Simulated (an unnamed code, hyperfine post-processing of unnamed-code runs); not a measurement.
# 19F NMR of paramagnetic KFeF4

Aim: the shifts that the unpaired electrons of Fe give to the NMR lines of 19F and 39K in KFeF4 at 320 K.

Main program and level: unnamed code; DFT, PBEsol+U, plane-wave PAW, default files (PAW set soft_2), collinear spin, scalar-relativistic.

In doubt: where a d or f shell is part filled, a hybrid can land on a higher state (unnamed code), so the values of those runs are not to be relied on.

## (1) Set-up

It takes space group Cmcm (No. 63, orthorhombic). The conventional cell has a = 3.949 Å, b = 12.022 Å, c = 7.651 Å, α = 90.00°, β = 90.00°, γ = 90.00°. Nearest to Fe lie 6 F at 1.88 to 1.98 Å. Nearest to K lie 9 F at 2.64 to 3.35 Å. Nearest to F lie 2 Fe at 1.98 Å and 1 K at 2.75 Å. F has 2 Fe at 1.97 Å and 2 K at 3.35 Å nearest. F has 1 Fe at 1.88 Å and 3 K at 2.64 to 2.73 Å nearest. Farther neighbours and most contacts between anions are not listed.

The cell is a computed entry of the Materials Project; it need not be the form that is stable at ambient conditions. The atoms were relaxed beforehand at this level of theory at fixed cell, with all moments parallel.

## (2) Saturated spin state

With all Fe moments parallel, the spin density at each nucleus is that of the fully magnetised paramagnet. A Hubbard U holds the open shell closer to the ion than the plain functional does, which changes how much spin reaches the ligands.

Contents of input.yaml:

```yaml
crystal:
  lattice:
    - [1.974307535, -6.01078896, 0.0]
    - [1.974307535, 6.01078896, 0.0]
    - [0.0, 0.0, 7.65146675]
  atoms:
    - { symbol: Fe, position: [0.0, 0.0, 0.0], spin: 5.0 }
    - { symbol: Fe, position: [0.0, 0.0, 0.5], spin: 5.0 }
    - { symbol: K, position: [0.7287135404, 0.2712864596, 0.75] }
    - { symbol: K, position: [0.2712864596, 0.7287135404, 0.25] }
    - { symbol: F, position: [0.9575558665, 0.0424441335, 0.75] }
    - { symbol: F, position: [0.0424441335, 0.9575558665, 0.25] }
    - { symbol: F, position: [0.5, 0.5, 0.0] }
    - { symbol: F, position: [0.5, 0.5, 0.5] }
    - { symbol: F, position: [0.8470699511, 0.1529300489, 0.4460407604] }
    - { symbol: F, position: [0.1529300489, 0.8470699511, 0.5539592396] }
    - { symbol: F, position: [0.1529300489, 0.8470699511, 0.9460407604] }
    - { symbol: F, position: [0.8470699511, 0.1529300489, 0.0539592396] }
magnetization:
  spin_polarized: true
kpoints:
  mp_grid: { grid: [6, 6, 3] }
scf:
  lower_state_search: "off"
  occupations: { method: fermi_dirac, width: 0.02 }
hamiltonian:
  xc: pbesol
  hubbard: [{ species: Fe, l: d, u_eff: 4 }]
output:
  efg: { contact_densities: true, quadrupole_moments_barn: { K: 0.0603 } }
  forces: false
  write_density: true
  write_potential: true
  elf: true
  volumetric_format: npy
```

Command:

```console
$ dft run input.yaml --threads 4 --pin off --max-ram 8192MiB --backend cpu --events-out ev --progress --plain --runs-dir out
```

Numbers of over 12 decimals in the logs are rounded to 6 here.

What it wrote:

```text
[a pick of lines, long numbers rounded; other set-up, energy and force rows are left out]
Functional definition: PBEsol
Crystal: 12 atoms, lattice volume = 181.602 Å³
Basis set: ecut = 420 eV, 3567 PW (Γ)
Symmetry: 8 space group operations
Magnetic group: BNS 63.457 (UNI 555), of the structure as read, at distance tolerance 5.7e-5 Å
k-points: 26 of 108
Functional: x = pbesol(κ = 0.804, μ = 0.123457), c = pbesol(β = 0.046)
SCF iter   1: F=—  HF=-18357.772085 eV  |F-HF|=—  |Δ(HF+E_count)|=         —  Δρ=3.69e-1 (↑1.26e-1 ↓3.69e-1)  dr2=3.62e2  dr2_m=3.97e1  M=3.700 μB ∫|m|=3.773 μB  β_m=0.30  ethr=3.10e-3  ⟨swp⟩=7.6  Hψ=15530  notcnv=0  defer=28
preconditioner: auto → Kerker (q_TF=auto, 2.494 Å⁻¹)  [metal: Δε(μ)=0.027 eV  Ē_g=13.699 eV  σ=0.020 eV  W_gap=0.33  n_scr=54 (ndim 8)  ℏωp=25.6 eV  f_vac=0.124  D(μ)=8.12/eV (n_scr^D=70)]
SCF iter   2: F=—  HF=-18345.174119 eV  |F-HF|=—  |Δ(HF+E_count)|=    1.26e1  Δρ=1.11e-1 (↑6.53e-2 ↓1.11e-1)  dr2=3.26e1  dr2_m=2.77e0  M=10.000 μB ∫|m|=10.001 μB  β_m=1.00  ethr=3.10e-3  ⟨swp⟩=4.7  Hψ=11205  notcnv=0  defer=436
preconditioner: auto → Resta (q_TF=auto, 2.494 Å⁻¹)  ε∞=3.7  [insulator: Δε(μ)=2.043 eV  Ē_g=15.453 eV  σ=0.020 eV  W_gap=1.00  n_scr=54 (ndim 8)  ℏωp=25.6 eV  f_vac=0.114  D(μ)=0.00/eV (n_scr^D=0)  ε∞_Penn≈3.7]
SCF iter   3: F=—  HF=-18338.585914 eV  |F-HF|=—  |Δ(HF+E_count)|=    6.59e0  Δρ=5.03e-2 (↑4.35e-2 ↓5.03e-2)  dr2=1.31e1  dr2_m=5.28e-2  M=10.000 μB ∫|m|=10.009 μB  β_m=1.00  ethr=3.10e-3  ⟨swp⟩=3.4  Hψ=7920  notcnv=0  defer=439
SCF iter   4: F=—  HF=-18336.870622 eV  |F-HF|=—  |Δ(HF+E_count)|=    1.72e0  Δρ=2.31e-2 (↑1.57e-2 ↓2.31e-2)  dr2=1.51e0  dr2_m=1.37e-1  M=10.000 μB ∫|m|=10.004 μB  β_m=0.30  ethr=3.10e-3  ⟨swp⟩=3.8  Hψ=8823  notcnv=0  defer=462
SCF iter   5: F=—  HF=-18336.915344 eV  |F-HF|=—  |Δ(HF+E_count)|=   4.47e-2  Δρ=8.10e-3 (↑8.10e-3 ↓8.09e-3)  dr2=5.71e-1  dr2_m=3.03e-2  M=10.000 μB ∫|m|=10.010 μB  β_m=0.43  ethr=1.42e-3  ⟨swp⟩=2.6  Hψ=6878  notcnv=0  defer=459
SCF iter   6: F=—  HF=-18337.171173 eV  |F-HF|=—  |Δ(HF+E_count)|=   2.56e-1  Δρ=5.24e-3 (↑4.97e-3 ↓5.24e-3)  dr2=2.57e-1  dr2_m=1.18e-2  M=10.000 μB ∫|m|=10.013 μB  β_m=0.71  ethr=5.39e-4  ⟨swp⟩=2.5  Hψ=3948  notcnv=0  defer=459
SCF iter   7: F=—  HF=-18337.232771 eV  |F-HF|=—  |Δ(HF+E_count)|=   6.16e-2  Δρ=1.96e-3 (↑1.72e-3 ↓1.96e-3)  dr2=2.26e-2  dr2_m=9.62e-4  M=10.000 μB ∫|m|=10.022 μB  β_m=0.80  ethr=2.42e-4  ⟨swp⟩=3.4  Hψ=6886  notcnv=0  defer=465
SCF iter   8: F=—  HF=-18337.236645 eV  |F-HF|=—  |Δ(HF+E_count)|=   3.87e-3  Δρ=2.19e-3 (↑1.09e-3 ↓2.19e-3)  dr2=1.41e-2  dr2_m=8.80e-4  M=10.000 μB ∫|m|=10.023 μB  β_m=0.80  ethr=2.13e-5  ⟨swp⟩=2.7  Hψ=6487  notcnv=0  defer=465
SCF iter   9: F=—  HF=-18337.235702 eV  |F-HF|=—  |Δ(HF+E_count)|=   9.44e-4  Δρ=3.14e-4 (↑3.14e-4 ↓2.98e-4)  dr2=5.61e-4  dr2_m=1.14e-5  M=10.000 μB ∫|m|=10.025 μB  β_m=0.82  ethr=1.33e-5  ⟨swp⟩=2.5  Hψ=5615  notcnv=0  defer=465
SCF iter  10: F=—  HF=-18337.235955 eV  |F-HF|=—  |Δ(HF+E_count)|=   2.53e-4  Δρ=1.86e-4 (↑7.75e-5 ↓1.86e-4)  dr2=1.04e-4  dr2_m=7.97e-6  M=10.000 μB ∫|m|=10.025 μB  β_m=0.91  ethr=5.29e-7  ⟨swp⟩=2.0  Hψ=5553  notcnv=0  defer=465
SCF iter  11: F=—  HF=-18337.236017 eV  |F-HF|=—  |Δ(HF+E_count)|=   6.19e-5  Δρ=8.25e-5 (↑8.25e-5 ↓7.95e-5)  dr2=2.74e-5  dr2_m=9.62e-7  M=10.000 μB ∫|m|=10.025 μB  β_m=0.85  ethr=9.83e-8  ⟨swp⟩=2.0  Hψ=5443  notcnv=0  defer=465
SCF iter  12: F=—  HF=-18337.236227 eV  |F-HF|=—  |Δ(HF+E_count)|=   2.10e-4  Δρ=2.74e-5 (↑2.27e-5 ↓2.74e-5)  dr2=3.26e-6  dr2_m=3.87e-8  M=10.000 μB ∫|m|=10.025 μB  β_m=0.82  ethr=2.58e-8  ⟨swp⟩=2.0  Hψ=5927  notcnv=0  defer=465
SCF iter  13: F=—  HF=-18337.236229 eV  |F-HF|=—  |Δ(HF+E_count)|=   1.50e-6  Δρ=1.35e-5 (↑1.27e-5 ↓1.35e-5)  dr2=8.32e-7  dr2_m=1.02e-8  M=10.000 μB ∫|m|=10.025 μB  β_m=0.78  ethr=3.07e-9  ⟨swp⟩=2.0  Hψ=5403  notcnv=0  defer=465
SCF iter  14: F=—  HF=-18337.236229 eV  |F-HF|=—  |Δ(HF+E_count)|=   1.98e-7  Δρ=4.06e-6 (↑3.74e-6 ↓4.06e-6)  dr2=1.21e-7  dr2_m=1.01e-9  M=10.000 μB ∫|m|=10.025 μB  β_m=0.83  ethr=7.85e-10  ⟨swp⟩=2.0  Hψ=5614  notcnv=0  defer=465
SCF iter  15: F=-18337.236229 eV  HF=-18337.236229 eV  |F-HF|=1.85e-8  |Δ(HF+E_count)|=   1.53e-7  Δρ=1.17e-6 (↑1.05e-6 ↓1.17e-6)  dr2=1.02e-8  dr2_m=1.32e-10  M=10.000 μB ∫|m|=10.025 μB  ethr=9.43e-11  ⟨swp⟩=12.5  Hψ=15220  notcnv=0
SCF 1 converged in 15 iterations: F = -18337.236229 eV  dr2 = 1.02e-8
SCF converged after 15 iterations
Magnetization: 10.0000 μB (58.0000 up, 48.0000 down)
Absolute magnetization: 10.0249 μB (∫|ρ↑−ρ↓|, with the PAW one-centre terms)
Per-site moments (μB) at R_I (Å): [(3.975420, 0.777253), (3.975420, 0.777253), (0.0021958, 1.089646), (0.0021958, 1.089646), (0.143375, 0.816647), (0.143375, 0.816647), (0.144171, 0.814402), (0.144171, 0.814402), (0.125605, 0.777253), (0.125605, 0.777253), (0.125605, 0.777253), (0.125605, 0.777253)]
Free energy (F): -18337.236229 eV
Fermi energy:    3.565079 eV
--- PAW observables at the nuclei: V_zz in 10²¹ V/m², potentials from the cell's mean, atoms counted from 1 ---
  atom   1  Fe V_zz =    -7.695765   η = 0.0025   by run symmetry: allowed
            electrostatic potential = -3195.210652 V   contact ρ = 100342.342822 e/Å³   contact ρ_s (e/Å³): all electrons -3.955843, valence +7.110643
  atom   2  Fe V_zz =    -7.695765   η = 0.0025   by run symmetry: allowed
            electrostatic potential = -3195.210652 V   contact ρ = 100342.342822 e/Å³   contact ρ_s (e/Å³): all electrons -3.955843, valence +7.110643
  atom   3  K  V_zz =    +1.323909   η = 0.9762   by run symmetry: allowed   C_q = +1.9303 MHz
            electrostatic potential = -2064.700762 V   contact ρ = 34664.878125 e/Å³   contact ρ_s (e/Å³): all electrons +0.052098, valence +0.053248
  atom   4  K  V_zz =    +1.323909   η = 0.9762   by run symmetry: allowed   C_q = +1.9303 MHz
            electrostatic potential = -2064.700762 V   contact ρ = 34664.878125 e/Å³   contact ρ_s (e/Å³): all electrons +0.052098, valence +0.053248
  atom   5  F  V_zz =    +9.980042   η = 0.1724   by run symmetry: allowed
            electrostatic potential = -734.527272 V   contact ρ = 3109.221082 e/Å³   contact ρ_s (e/Å³): all electrons +1.093016, valence +1.426650
  atom   6  F  V_zz =    +9.980042   η = 0.1724   by run symmetry: allowed
            electrostatic potential = -734.527272 V   contact ρ = 3109.221082 e/Å³   contact ρ_s (e/Å³): all electrons +1.093016, valence +1.426650
  atom   7  F  V_zz =   +11.479620   η = 0.1021   by run symmetry: allowed
            electrostatic potential = -734.666424 V   contact ρ = 3109.084853 e/Å³   contact ρ_s (e/Å³): all electrons +1.178318, valence +1.514995
  atom   8  F  V_zz =   +11.479620   η = 0.1021   by run symmetry: allowed
            electrostatic potential = -734.666424 V   contact ρ = 3109.084853 e/Å³   contact ρ_s (e/Å³): all electrons +1.178318, valence +1.514995
  atom   9  F  V_zz =    +6.578129   η = 0.0481   by run symmetry: allowed
            electrostatic potential = -735.325845 V   contact ρ = 3109.599440 e/Å³   contact ρ_s (e/Å³): all electrons +0.400242, valence +0.673309
  atom  10  F  V_zz =    +6.578129   η = 0.0481   by run symmetry: allowed
            electrostatic potential = -735.325845 V   contact ρ = 3109.599440 e/Å³   contact ρ_s (e/Å³): all electrons +0.400242, valence +0.673309
  atom  11  F  V_zz =    +6.578129   η = 0.0481   by run symmetry: allowed
            electrostatic potential = -735.325845 V   contact ρ = 3109.599440 e/Å³   contact ρ_s (e/Å³): all electrons +0.400242, valence +0.673309
  atom  12  F  V_zz =    +6.578129   η = 0.0481   by run symmetry: allowed
            electrostatic potential = -735.325845 V   contact ρ = 3109.599440 e/Å³   contact ρ_s (e/Å³): all electrons +0.400242, valence +0.673309
--- Band table (eV; the first three rows and the last of 52) ---
  k-point 0 ↑: bands = ["-88.2712", "-88.2712", "-54.4169", "-54.4160", "-54.4159", "-54.4146", "-54.2049", "-54.2047", "-23.7247", "-23.6979", "-19.4193", "-19.1199", "-19.0184", "-18.9609", "-18.3209", "-18.3003", "-18.1199", "-18.0576", "-7.3908", "-7.3024", "-7.2661", "-7.2649", "-7.2297", "-7.2187", "-5.2334", "-4.1813", "-4.0058", "-3.9896", "-3.8406", "-3.7684", "-3.7634", "-3.6898", "-3.6534", "-2.9324", "-2. [...]
  k-point 1 ↑: bands = ["-88.2712", "-88.2712", "-54.4163", "-54.4160", "-54.4159", "-54.4152", "-54.2048", "-54.2048", "-23.7180", "-23.7046", "-19.3566", "-19.2150", "-18.9868", "-18.9659", "-18.3165", "-18.3061", "-18.1028", "-18.0718", "-7.3701", "-7.3274", "-7.2544", "-7.2535", "-7.2374", "-7.2307", "-4.8777", "-4.1562", "-4.0632", "-3.9162", "-3.9049", "-3.7679", "-3.7644", "-3.7627", "-3.7492", "-3.6426", "-2. [...]
  k-point 2 ↑: bands = ["-88.2712", "-88.2711", "-54.4169", "-54.4164", "-54.4163", "-54.4146", "-54.2048", "-54.2047", "-23.7165", "-23.6934", "-19.3778", "-19.0561", "-19.0160", "-18.9432", "-18.3162", "-18.3086", "-18.1292", "-18.0633", "-7.3822", "-7.3432", "-7.2706", "-7.2646", "-7.2614", "-7.2435", "-5.2485", "-4.1816", "-4.1410", "-4.1036", "-4.0963", "-3.8703", "-3.8690", "-3.7492", "-3.7421", "-3.6436", "-2. [...]
  k-point 25 ↓: bands = ["-83.1017", "-83.1016", "-49.3445", "-49.3426", "-49.3375", "-49.3375", "-49.1986", "-49.1985", "-23.7130", "-23.7006", "-19.0581", "-18.9108", "-18.6047", "-18.5298", "-17.9148", "-17.9094", "-17.8761", "-17.8669", "-7.3365", "-7.3025", "-7.2478", "-7.2272", "-7.2259", "-7.2248", "-2.3435", "-1.9247", "-1.6146", "-1.4863", "-1.0082", "-0.9466", "-0.9390", "-0.8427", "-0.3495", "-0.1338", "0. [...]
Occupation matrices written to <dir>
```

Wall time 21 s (4 threads of Arm Neoverse V1, shared host); peak memory 0.98 GiB.

The cell holds 10.00 μB on 2 Fe, so S = 2.50. The contact field is B = (2μ₀/3) μB ρ_s, 7.769 T for 1 e/Å³, and A_iso = γB/(2πS) sums over all ions. The valence part leaves out the polarisation of the shells that the files keep in the core (H has none; for Li and Na most or all inner electrons count as valence):

| site | atom | atoms in cell | links to Fe | field (T) | valence part (T) | A_iso (MHz) |
| --- | --- | --- | --- | --- | --- | --- |
| F(1) | 5 | 2 | bonded to 2 Fe at 1.98 Å | 8.49 | 11.1 | 136 |
| F(2) | 7 | 2 | bonded to 2 Fe at 1.97 Å | 9.15 | 11.8 | 147 |
| F(3) | 9 | 4 | bonded to 1 Fe at 1.88 Å | 3.11 | 5.23 | 49.9 |
| K | 3 | 2 | 6 Fe through links of 90° (4), 105 to 109° (4) and 117° (4) | 0.405 | 0.414 | 0.322 |

Spin density in the bc plane of the conventional cell at fractional x = 0.000, with atoms of Fe and K and F within 0.2 Å of it.

Ten even steps from '0' (0.00 × 1e0 e/Å³) to '9' (9.08 × 1e0 e/Å³), each cell a mean:
```
6200000000000000000000000000000004
1000000000000000000000000000000000
0000000000000000000000000000000000
0000000000000000000000000000000000
0000000000000000000000000000000000
0000000000000000000000000000000000
0000000000000000000000000000000000
0000000000000000000000000000000000
1000000000000000000000000000000000
6200000000000000000000000000000004
9300000000000000000000000000000016
3100000000000000000000000000000002
0000000000000000000000000000000000
0000000000000000000000000000000000
0000000000000000000000000000000000
0000000000000000000000000000000000
0000000000000000000000000000000000
0000000000000000000000000000000000
0000000000000000000000000000000000
3100000000000000000000000000000002
9300000000000000000000000000000016
```
Columns run along b (12.0 Å), rows up along c (7.7 Å), edges of the conventional cell, whose origin can differ from the input's. Atoms in or near the plane, at fractional coordinates: Fe at (0.00, 0.50), Fe at (0.00, 0.00), K at (0.27, 0.25), K at (0.73, 0.75), F at (0.04, 0.25), F at (0.96, 0.75), F at (0.50, 0.50), F at (0.50, 0.00), F at (0.15, 0.95), F at (0.85, 0.05), F at (0.85, 0.45), F at (0.15, 0.55).

## (3) Spin flips

Above the ordering point the moments are not free: their couplings set the Weiss constant, which scales every shift. Reversing one ion measures these couplings, and shows at once how much of each shift that ion sends.

Changes to input.yaml since step 2:

```diff
@@ -6,4 +6,4 @@
   atoms:
-    - { symbol: Fe, position: [0.0, 0.0, 0.0], spin: 5.0 }
-    - { symbol: Fe, position: [0.0, 0.0, 0.5], spin: 5.0 }
+    - { symbol: Fe, position: [0.0, 0.0, 0.0], spin: -4.0 }
+    - { symbol: Fe, position: [0.0, 0.0, 0.5], spin: 4.0 }
     - { symbol: K, position: [0.7287135404, 0.2712864596, 0.75] }
@@ -31,5 +31 @@
   forces: false
-  write_density: true
-  write_potential: true
-  elf: true
-  volumetric_format: npy
```

What it wrote:

```text
[a pick of lines, long numbers rounded; other set-up, energy and force rows are left out]
[...]
atom   1  Fe V_zz =    -7.589747   η = 0.0282   by run symmetry: allowed
[...]
atom   2  Fe V_zz =    -7.589642   η = 0.0282   by run symmetry: allowed
[...]
atom   3  K  V_zz =    +1.329285   η = 0.9692   by run symmetry: allowed   C_q = +1.9382 MHz
[...]
atom   4  K  V_zz =    +1.329285   η = 0.9692   by run symmetry: allowed   C_q = +1.9382 MHz
[...]
atom   5  F  V_zz =   +10.890633   η = 0.1425   by run symmetry: allowed
[...]
atom   6  F  V_zz =   +10.890633   η = 0.1425   by run symmetry: allowed
[...]
atom   7  F  V_zz =   +11.560102   η = 0.0999   by run symmetry: allowed
[...]
atom   8  F  V_zz =   +11.560009   η = 0.0999   by run symmetry: allowed
[...]
atom   9  F  V_zz =    +6.733815   η = 0.0328   by run symmetry: allowed
[...]
atom  10  F  V_zz =    +6.733815   η = 0.0328   by run symmetry: allowed
[...]
atom  11  F  V_zz =    +6.733825   η = 0.0328   by run symmetry: allowed
[...]
atom  12  F  V_zz =    +6.733825   η = 0.0328   by run symmetry: allowed
[...]
Occupation matrices written to <dir>
```

Elapsed: 21 s, on 4 threads; peak memory 1.1 GiB; 82 s of CPU time.

The parallel state has -18337.2362 eV at zero smearing. Each flip reverses one ion with all its periodic images. It gives an energy and, by half the change of the contact field, the share of that set of ions in each shift at 320 K (ppm; atoms of one site can get unlike shares):

| atom reversed | energy (eV) | change (meV) | F(1) | F(2) | F(3) | K |
| --- | --- | --- | --- | --- | --- | --- |
| Fe1 | -18337.3332 | -97.0 | 20800 | 374 / 44500 | 427 / 14800 | 991 |

In mean-field theory Θ = ΔE (S + 1) / (6 S k_B): Θ = -263 K. Couplings between an ion and its own images are missing, and in this cell images lie no farther than 1.2 times the shortest distance between magnetic ions, so couplings that may matter are lost and this Θ is not relied on. Θ = 0 is used for the shifts.

## (4) Other levels of theory

Spin transfer to the ligands hangs on how far the functional delocalises the open shell, so other levels show how much the fields depend on it.

Contact fields (T) with all moments parallel; times on 4 threads of Arm Neoverse V1, shared host. HSE06 ran on a 4×4×2 mesh, against 6×6×3 for the first row. Each level takes the cutoff that its files ask for.

| level | moment (μB) | time | F(1) | F(2) | F(3) | K |
| --- | --- | --- | --- | --- | --- | --- |
| PBEsol +U Fe 4 eV | 10.00 | 21 s | 8.49 | 9.15 | 3.11 | 0.405 |
| PBEsol +U Fe 5.3 eV | 10.00 | 17 s | 8.16 | 8.78 | 2.99 | 0.379 |
| r2SCAN +U Fe 2.5 eV | 10.00 | 43 s | 9.86 | 10.5 | 4.25 | 0.291 |
| HSE06 (in doubt) | 10.00 | 1.7 min | 9.49 | 10.1 | 4.03 | 0.181 |

## (5) From fields to shifts

The shift is δ = B · g μB (S + 1) / (3 k_B (T − Θ)) with g = 2; at 320 K and Θ = 0 K one tesla gives 4898 ppm. The anisotropy is a sum over point dipoles on the Fe ions, scaled alike; on atoms bound to Fe, spin in their own p shell adds an anisotropy that this leaves out.

| site | nucleus | δ_iso (ppm) | with the calculated Θ | reduced anisotropy (ppm) | asymmetry |
| --- | --- | --- | --- | --- | --- |
| F(1) | 19F | 41600 | 22800 | 10200 | 0.04 |
| F(2) | 19F | 44800 | 24600 | 11500 | 0.16 |
| F(3) | 19F | 15200 | 8360 | 6670 | 0.03 |
| K | 39K | 1980 | 1090 | 1520 | 0.18 |

The reduced anisotropy is δ_zz − δ_iso, with zz the principal value farthest from δ_iso. The Weiss constant adds its own doubt: exchange couplings from semilocal functionals with a U can miss even their sign, and a Θ lower by 100 K would lower every shift by 24 %.

39K MAS at 9.4 T (18.7 MHz), 20 kHz, 320 K; contact and dipolar shift alone, no orbital or quadrupolar part; lines under 1.5 % of the strongest are left out. NMR lines, with heights relative to the strongest:

| position (ppm) | label | intensity |
| --- | --- | --- |
| 913.0 | K -1 | 18 |
| 1982.5 | K centre | 100 |
| 3052.1 | K +1 | 12 |
| 4121.6 | K +2 | 4.0 |

## (6) Summary of results

```json
{"spin of Fe": "2.50", "Weiss constant, mean field (rough, not used)": "-263 K", "19F contact shift at 320 K, Θ = 0 K": "41600, 44800, 15200 ppm", "39K contact shift at 320 K, Θ = 0 K": "1980 ppm"}
```

What this shows: At 320 K the Fe moments shift 19F on F(1) by 41600 ppm, 19F on F(2) by 44800 ppm, 19F on F(3) by 15200 ppm and 39K on K by 1980 ppm, scaled with a pure Curie law. No measured Weiss constant is at hand, and the one from single flips is too rough to scale with, so the shifts are given for a pure Curie law; the couplings found are strong, so their size is uncertain by a factor of two or more. The calculated Θ of -263 K would multiply them by 0.55. Over the levels shown that keep the moment and carry no mark, the field at F(1) runs from 8.16 T (PBEsol +U Fe 5.3 eV) to 9.86 T (r2SCAN +U Fe 2.5 eV). 2 further runs of this session (trial settings, or flips that did not finish) are not shown. All this holds only well above the ordering temperature and the strongest exchange, neither of which is computed. The orbital (chemical) shift and the pseudocontact shift from g anisotropy are not included. For anions bound to the magnetic ion the point-dipole anisotropy lacks the spin in their own p orbitals, and their lines are broad and relax fast. On F(1), F(2) and F(3) total and valence fields differ by over a quarter of the total (by up to 0.68 times the total); that core part hangs on the functional and on the program's treatment of the cores, and where it exceeds the total neither size nor sign of the shift is settled. The dipole sum is for a spherical crystallite; bulk susceptibility, which broadens real lines, and quadrupolar couplings are left out.

[Logs are printed without paths, hosts, clocks, repeated set-up lines and the standing remarks that a program may print on its own settings, such as how far it seeks lower states.]

[Hosts, paths, dates, database ids (printed as entryN), source tags and the programs' standing remarks are cut or masked in the printed files.]
